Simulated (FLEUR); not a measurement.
**Collinear magnetic orders of EuSe with FLEUR**

Does EuSe prefer parallel or opposed moments?

Main program and level: FLEUR MaX-R8.1; LDA (VWN) with U = 4.02 eV, J = 0.7 eV on Eu f; all-electron FLAPW, Dirac cores, scalar-relativistic bands.

### Step 1. The starting structure

Symmetry: Fm-3m, No. 225, cubic system. Conventional cell: a = 6.191 Å, b = 6.191 Å, c = 6.191 Å, α = 90.00°, β = 90.00°, γ = 90.00°. Nearest to Eu lie 6 Se at 3.10 Å. Nearest to Se lie 6 Eu at 3.10 Å. Farther neighbours and most contacts between anions are not listed.

### Step 2. Order 1, typed as ferro +

The parallel start is the test of whether parallel moments hold. The U counters the self-interaction that shrinks the moments of a localised shell.

The file n_mmp_mat seeds the f occupations with whole cubic orbitals by Hund's first rule, so that the U acts from the first pass. inpgen writes inp.xml from crystal.txt; cutoffs, mixing, functional, smearing and local orbitals are then set in the file. The k list default-1 (kpts.xml, not shown) is a Γ-centred 6×6×6 mesh; where the ranks do not divide the number of points, some are split in two of half the weight.

inp.xml reads:

```
<?xml version="1.0" encoding="UTF-8" standalone="no"?>
<fleurInput fleurInputVersion="0.39">
   <comment>
      EuSe
   </comment>
   <calculationSetup>
      <cutoffs Kmax="3.6" Gmax="10.8" GmaxXC="10.8" numbands="0"/>
      <scfLoop itmax="130" minDistance="0.0001" maxIterBroyd="15" imix="Anderson" alpha="0.05" precondParam="0.0" spinf="2.0" sdNocoIR="T"/>
      <coreElectrons ctail="T" frcor="F" kcrel="0" coretail_lmax="0"/>
      <xcFunctional name="vwn" relativisticCorrections="F"/>
      <magnetism jspins="2"/>
      <soc l_soc="F" theta="0.0" phi="0.0" spav="F"/>
      <expertModes spex="0" secvar="F"/>
      <geometryOptimization l_f="F" forcealpha="1.0" forcemix="BFGS" epsdisp="0.00001" epsforce="0.00001"/>
      <ldaU l_linMix="F" mixParam="0.05" spinf="1.0"/>
   </calculationSetup>
   <cell>
      <bzIntegration valenceElectrons="33.0" mode="hist" fermiSmearingEnergy="0.00293995">
         <kPointListSelection listName="default-1"/>
         <xi:include xmlns:xi="http://www.w3.org/2001/XInclude" href="kpts.xml"> </xi:include>
      </bzIntegration>
      <xi:include xmlns:xi="http://www.w3.org/2001/XInclude" href="sym.xml"> </xi:include>
      <bulkLattice scale="1.0">
         <bravaisMatrix>
            <row-1>    0.0000000000000000     5.8496472186992996     5.8496472186992996</row-1>
            <row-2>    5.8496472186992996     0.0000000000000000     5.8496472186992996</row-2>
            <row-3>    5.8496472186992996     5.8496472186992996     0.0000000000000000</row-3>
         </bravaisMatrix>
      </bulkLattice>
   </cell>
   <atomSpecies>
      <species name="Europium (7.000" element="Eu" atomicNumber="63">
         <mtSphere radius="2.8" gridPoints="925" logIncrement="0.014"/>
         <atomicCutoffs lmax="10" lnonsphr="8"/>
         <electronConfig flipSpins="F">
            <coreConfig>(1s1/2) (2s1/2) (2p1/2) (2p3/2) (3s1/2) (3p1/2) (3p3/2) (4s1/2) (3d3/2) (3d5/2) (4p1/2) (4p3/2) (4d3/2) (4d5/2)</coreConfig>
            <valenceConfig>(5s1/2) (5p1/2) (5p3/2) (6s1/2) (4f5/2) (4f7/2)</valenceConfig>
            <stateOccupation state="(4f5/2)" spinUp="3.0" spinDown="0.0"/>
            <stateOccupation state="(4f7/2)" spinUp="4.0" spinDown="0.0"/>
         </electronConfig>
         <energyParameters s="6" p="6" d="5" f="4"/>
         <ldaU l="3" U="4.02" J="0.7" l_amf="F"/>
         <lo type="SCLO" l="0" n="5" eDeriv="0"/>
         <lo type="SCLO" l="1" n="5" eDeriv="0"/>
      </species>
      <species name="Selenium (Se)" element="Se" atomicNumber="34">
         <mtSphere radius="2.8" gridPoints="925" logIncrement="0.014"/>
         <atomicCutoffs lmax="10" lnonsphr="8"/>
         <electronConfig flipSpins="F">
            <coreConfig>(1s1/2) (2s1/2) (2p1/2) (2p3/2) (3s1/2) (3p1/2) (3p3/2)</coreConfig>
            <valenceConfig>(4s1/2) (3d3/2) (3d5/2) (4p1/2) (4p3/2)</valenceConfig>
            <stateOccupation state="(4p1/2)" spinUp="0.666667" spinDown="0.666667"/>
            <stateOccupation state="(4p3/2)" spinUp="1.333333" spinDown="1.333333"/>
         </electronConfig>
         <energyParameters s="4" p="4" d="3" f="4"/>
      </species>
   </atomSpecies>
   <atomGroups>
      <atomGroup species="Europium (7.000">
         <relPos label="                   1">.0000000000 .0000000000 .0000000000</relPos>
         <force calculate="T" relaxXYZ="TTT"/>
      </atomGroup>
      <atomGroup species="Selenium (Se)">
         <relPos label="                   2">1.000/2.000 1.000/2.000 1.000/2.000</relPos>
         <force calculate="T" relaxXYZ="TTT"/>
      </atomGroup>
   </atomGroups>
   <output dos="F" band="F" slice="F">
      <bandDOS minEnergy="-.5*Htr" maxEnergy="0.5*Htr" sigma="0.015" storeEVData="T"/>
      <plotting iplot="0" polar="F">
         <plot TwoD="T" vec1="  1.0  0.0  0.0" vec2="  0.0  1.0  0.0" vec3="  0.0  0.0  1.0" zero="  0.0  0.0  0.0" file="plot"/>
      </plotting>
      <moessbauerParams electricFieldGradient="F" isomerShift="F" coreHyperfine="F" valenceHyperfine="F"/>
   </output>
</fleurInput>
```

crystal.txt reads:

```
EuSe
&input film=F cartesian=F /
0.00000000000  3.09550000000  3.09550000000
3.09550000000  0.00000000000  3.09550000000
3.09550000000  3.09550000000  0.00000000000
1.8897261246
1.0 1.0 1.0

2
63 0.00000000000  0.00000000000  0.00000000000 : 7.000
34 0.50000000000  0.50000000000  0.50000000000

&kpt div1=6 div2=6 div3=6 gamma=T /
```

Command:

```sh
> OMP_NUM_THREADS=1 inpgen -f crystal.txt > inpgen.log  # inp.xml is then edited as shown
> OMP_NUM_THREADS=1 mpirun -n 4 fleur_MPI > fleur.log
```

What it wrote:

```text
Welcome to FLEUR        (www.flapw.de)
      MaX-Release 8.1          (www.max-centre.eu)

 ========== k-point set info ==========
 Selected k-point list: default-1
 k-point list type: mesh
 6 x 6 x 6
 Number of k points: 16

 ------------Calculation Setup---------------------------
 Number of MPI-tasks      :            4
 Number of PE/node        :            4
 Number of OMP-threads    :            1
 k-points in parallel     :            4
 pe's per k-point         :            1
 No of k-point loops      :            4
 Eigenvalue solver        :       lapack
 Number of basis functions:          344
 Approximate size of matrices (H+S) per k-point:         0.002 GB
 --------------------------------------------------------
 Iteration:     1   Distance:       5.23210387 me/bohr^3
 Iteration:     2   Distance:       4.72920266 me/bohr^3
 Iteration:     3   Distance:       2.53339383 me/bohr^3
 Iteration:     4   Distance:       1.63615591 me/bohr^3
 Iteration:     5   Distance:       1.05445338 me/bohr^3
 Iteration:     6   Distance:       0.45890844 me/bohr^3
 Iteration:     7   Distance:       0.37352507 me/bohr^3
 Iteration:     8   Distance:       0.05007517 me/bohr^3
 Iteration:     9   Distance:       0.04326553 me/bohr^3
 Iteration:    10   Distance:       0.01649865 me/bohr^3
 Iteration:    11   Distance:       0.00348965 me/bohr^3
 Iteration:    12   Distance:       0.00301298 me/bohr^3
 Iteration:    13   Distance:       0.00041186 me/bohr^3
 Iteration:    14   Distance:       0.00039355 me/bohr^3
 Iteration:    15   Distance:       0.00003045 me/bohr^3

 ********************************************************************
 Run finished successfully
 Stop message:
   all done
 ********************************************************************

--- out.xml (last complete iteration) ---
<iteration numberForCurrentRun="   15" overallNumber="   15">
         [... left out ...]
         <bandgap value="0.6620658565" units="eV"/>
         <sumValenceSingleParticleEnergies value="-18.3201100822" units="Htr"/>
         <FermiEnergy value="0.2475031312" units="Htr"/>
         <valenceDensity>
            <mtCharges spin="1">
               <mtCharge atomType="1" total="11.0379020" s="1.0414854" p="2.9326531" d="0.1780765" f="6.8835108"/>
               <mtCharge atomType="2" total="7.7695076" s="0.8934794" p="1.8616511" d="5.0056840" f="0.0060137"/>
            </mtCharges>
            <mtCharges spin="2">
               <mtCharge atomType="1" total="4.0999316" s="1.0348249" p="2.9051731" d="0.1394446" f="0.0182628"/>
               <mtCharge atomType="2" total="7.8263406" s="0.8970975" p="1.9212039" d="5.0034424" f="0.0031910"/>
            </mtCharges>
            <spinDependentCharge spin="1" total="20.0000000" interstitial="1.1925904" mtSpheres="18.8074096"/>
            <spinDependentCharge spin="2" total="13.0000000" interstitial="1.0737278" mtSpheres="11.9262722"/>
            <totalCharge value="33.0000000000"/>
         </valenceDensity>
         [... left out ...]
         <allElectronCharges>
            <spinDependentCharge spin="1" total="52.0000000" interstitial="1.1926017" mtSpheres="50.8073983"/>
            <spinDependentCharge spin="2" total="45.0000000" interstitial="1.0737411" mtSpheres="43.9262589"/>
            <totalCharge value="96.9999999860"/>
         </allElectronCharges>
         <magneticMomentsInMTSpheres units="muBohr">
            <globalMagMoment atomType="1" vec="0.00000   0.00000   6.93797"/>
            <localMagMoment atomType="1" vec="0.00000   0.00000   6.93797"/>
            <globalMagMoment atomType="2" vec="0.00000   0.00000  -0.05683"/>
            <localMagMoment atomType="2" vec="0.00000   0.00000  -0.05683"/>
         </magneticMomentsInMTSpheres>
         <moessbauerParams unitsHFF="kG" unitsIS="e/bohr^3" unitsEFG="Htr/bohr^2">
         </moessbauerParams>
         <totalEnergy value="   -13272.3579627940" units="Htr">
            <sumOfEigenvalues value="    -8074.6987545665">
               <coreElectrons value="-8056.3786444843"/>
               <valenceElectrons value="-18.3201100822"/>
            </sumOfEigenvalues>
            <densityCoulombPotentialIntegral value="-21922.7373439533"/>
            <densityEffectivePotentialIntegral value="-22348.7630572368"/>
            <chargeDenXCDenIntegral value="-321.2098838478"/>
            <FockExchangeEnergyValence value="0.0000000000"/>
            <FockExchangeEnergyCore value="0.0000000000"/>
            <atomTypeDependentContributions atomType="1">
               <electronNucleiInteractionDifferentMTs value="13298.1647884315"/>
               <MadelungTerm value="-26.9049865651"/>
            </atomTypeDependentContributions>
            <atomTypeDependentContributions atomType="2">
               <electronNucleiInteractionDifferentMTs value="2931.8537085889"/>
               <MadelungTerm value="-7.3331633280"/>
            </atomTypeDependentContributions>
            <dftUCorrection value="-0.4129372738"/>
            <tkbTimesEntropy value="0.0000132912"/>
            <freeEnergy value="-13272.3579760851"/>
            <extrapolationTo0K value="-13272.3579694395"/>
         </totalEnergy>
         <ldaUDensityMatrix>
            <densityMatrixFor spin="1" atomType="1" uIndex="1" l="3" U="4.02000000" J="0.70000000">
               (+0.98387,+0.00000) (+0.00000,+0.00000) (+0.00000,+0.00000) (+0.00000,+0.00000) (+0.00008,+0.00000) (+0.00000,+0.00000) (+0.00000,+0.00000)
               (+0.00000,+0.00000) (+0.98208,+0.00000) (+0.00000,+0.00000) (+0.00000,+0.00000) (+0.00000,+0.00000) (+0.00169,+0.00000) (+0.00000,+0.00000)
               (+0.00000,+0.00000) (+0.00000,+0.00000) (+0.98383,+0.00000) (+0.00000,+0.00000) (+0.00000,+0.00000) (+0.00000,+0.00000) (+0.00008,+0.00000)
               (+0.00000,+0.00000) (+0.00000,+0.00000) (+0.00000,+0.00000) (+0.98394,+0.00000) (+0.00000,+0.00000) (+0.00000,+0.00000) (+0.00000,+0.00000)
               (+0.00008,+0.00000) (+0.00000,+0.00000) (+0.00000,+0.00000) (+0.00000,+0.00000) (+0.98383,+0.00000) (+0.00000,+0.00000) (+0.00000,+0.00000)
               (+0.00000,+0.00000) (+0.00169,+0.00000) (+0.00000,+0.00000) (+0.00000,+0.00000) (+0.00000,+0.00000) (+0.98208,+0.00000) (+0.00000,+0.00000)
               (+0.00000,+0.00000) (+0.00000,+0.00000) (+0.00008,+0.00000) (+0.00000,+0.00000) (+0.00000,+0.00000) (+0.00000,+0.00000) (+0.98387,+0.00000)
            </densityMatrixFor>
            <densityMatrixFor spin="2" atomType="1" uIndex="1" l="3" U="4.02000000" J="0.70000000">
               (+0.00346,+0.00000) (+0.00000,+0.00000) (+0.00000,+0.00000) (+0.00000,+0.00000) (+0.00164,+0.00000) (+0.00000,+0.00000) (+0.00000,+0.00000)
               (+0.00000,+0.00000) (+0.00069,+0.00000) (+0.00000,+0.00000) (+0.00000,+0.00000) (+0.00000,+0.00000) (+0.00065,+0.00000) (+0.00000,+0.00000)
               (+0.00000,+0.00000) (+0.00000,+0.00000) (+0.00261,+0.00000) (+0.00000,+0.00000) (+0.00000,+0.00000) (+0.00000,+0.00000) (+0.00164,+0.00000)
               (+0.00000,+0.00000) (+0.00000,+0.00000) (+0.00000,+0.00000) (+0.00473,+0.00000) (+0.00000,+0.00000) (+0.00000,+0.00000) (+0.00000,+0.00000)
               (+0.00164,+0.00000) (+0.00000,+0.00000) (+0.00000,+0.00000) (+0.00000,+0.00000) (+0.00261,+0.00000) (+0.00000,+0.00000) (+0.00000,+0.00000)
               (+0.00000,+0.00000) (+0.00065,+0.00000) (+0.00000,+0.00000) (+0.00000,+0.00000) (+0.00000,+0.00000) (+0.00069,+0.00000) (+0.00000,+0.00000)
               (+0.00000,+0.00000) (+0.00000,+0.00000) (+0.00164,+0.00000) (+0.00000,+0.00000) (+0.00000,+0.00000) (+0.00000,+0.00000) (+0.00346,+0.00000)
            </densityMatrixFor>
         </ldaUDensityMatrix>
         <ldaUDensityMatrixConvergence>
            <distance spin="1" distance="0.000000"/>
            <distance spin="2" distance="0.000000"/>
         </ldaUDensityMatrixConvergence>
         <densityConvergence units="me/bohr^3">
            <chargeDensity spin="1" distance="0.0000187573"/>
            <chargeDensity spin="2" distance="0.0000152180"/>
            <overallChargeDensity distance="0.0000304450"/>
            <spinDensity distance="0.0000154901"/>
         </densityConvergence>
      </iteration>
```

Elapsed: 7.7 s, on 4 MPI ranks of Intel Xeon 6975P-C (Granite Rapids), shared host; peak memory 0.24 GiB.

Numbers from this step:

```
free energy                                                       : -361159.2593 eV
program's band gap on this mesh (in a metal only a level spacing) : 0.6621 eV
magnetization                                                     : 7 μB
final state                                                       : ferromagnetic, with opposed induced moments
largest moment                                                    : 6.938 μB
```

After 15 cycles the largest moment stands at 6.94 μB.

(Part 1 of 2 ends here.)

[Logs and program files are shortened in this print: banners, set-up blocks, solver, clock and traceback lines can be left out without a mark of their own.]

[Logs are printed without paths, hosts, clocks, repeated set-up lines and the standing remarks that a program may print on its own settings, such as how far it seeks lower states.]

[Hosts, paths, dates, database ids (printed as entryN), source tags and the programs' standing remarks are cut or masked in the printed files.]

[Where a cell is said to come from a database of computed structures, the database is the Materials Project.]
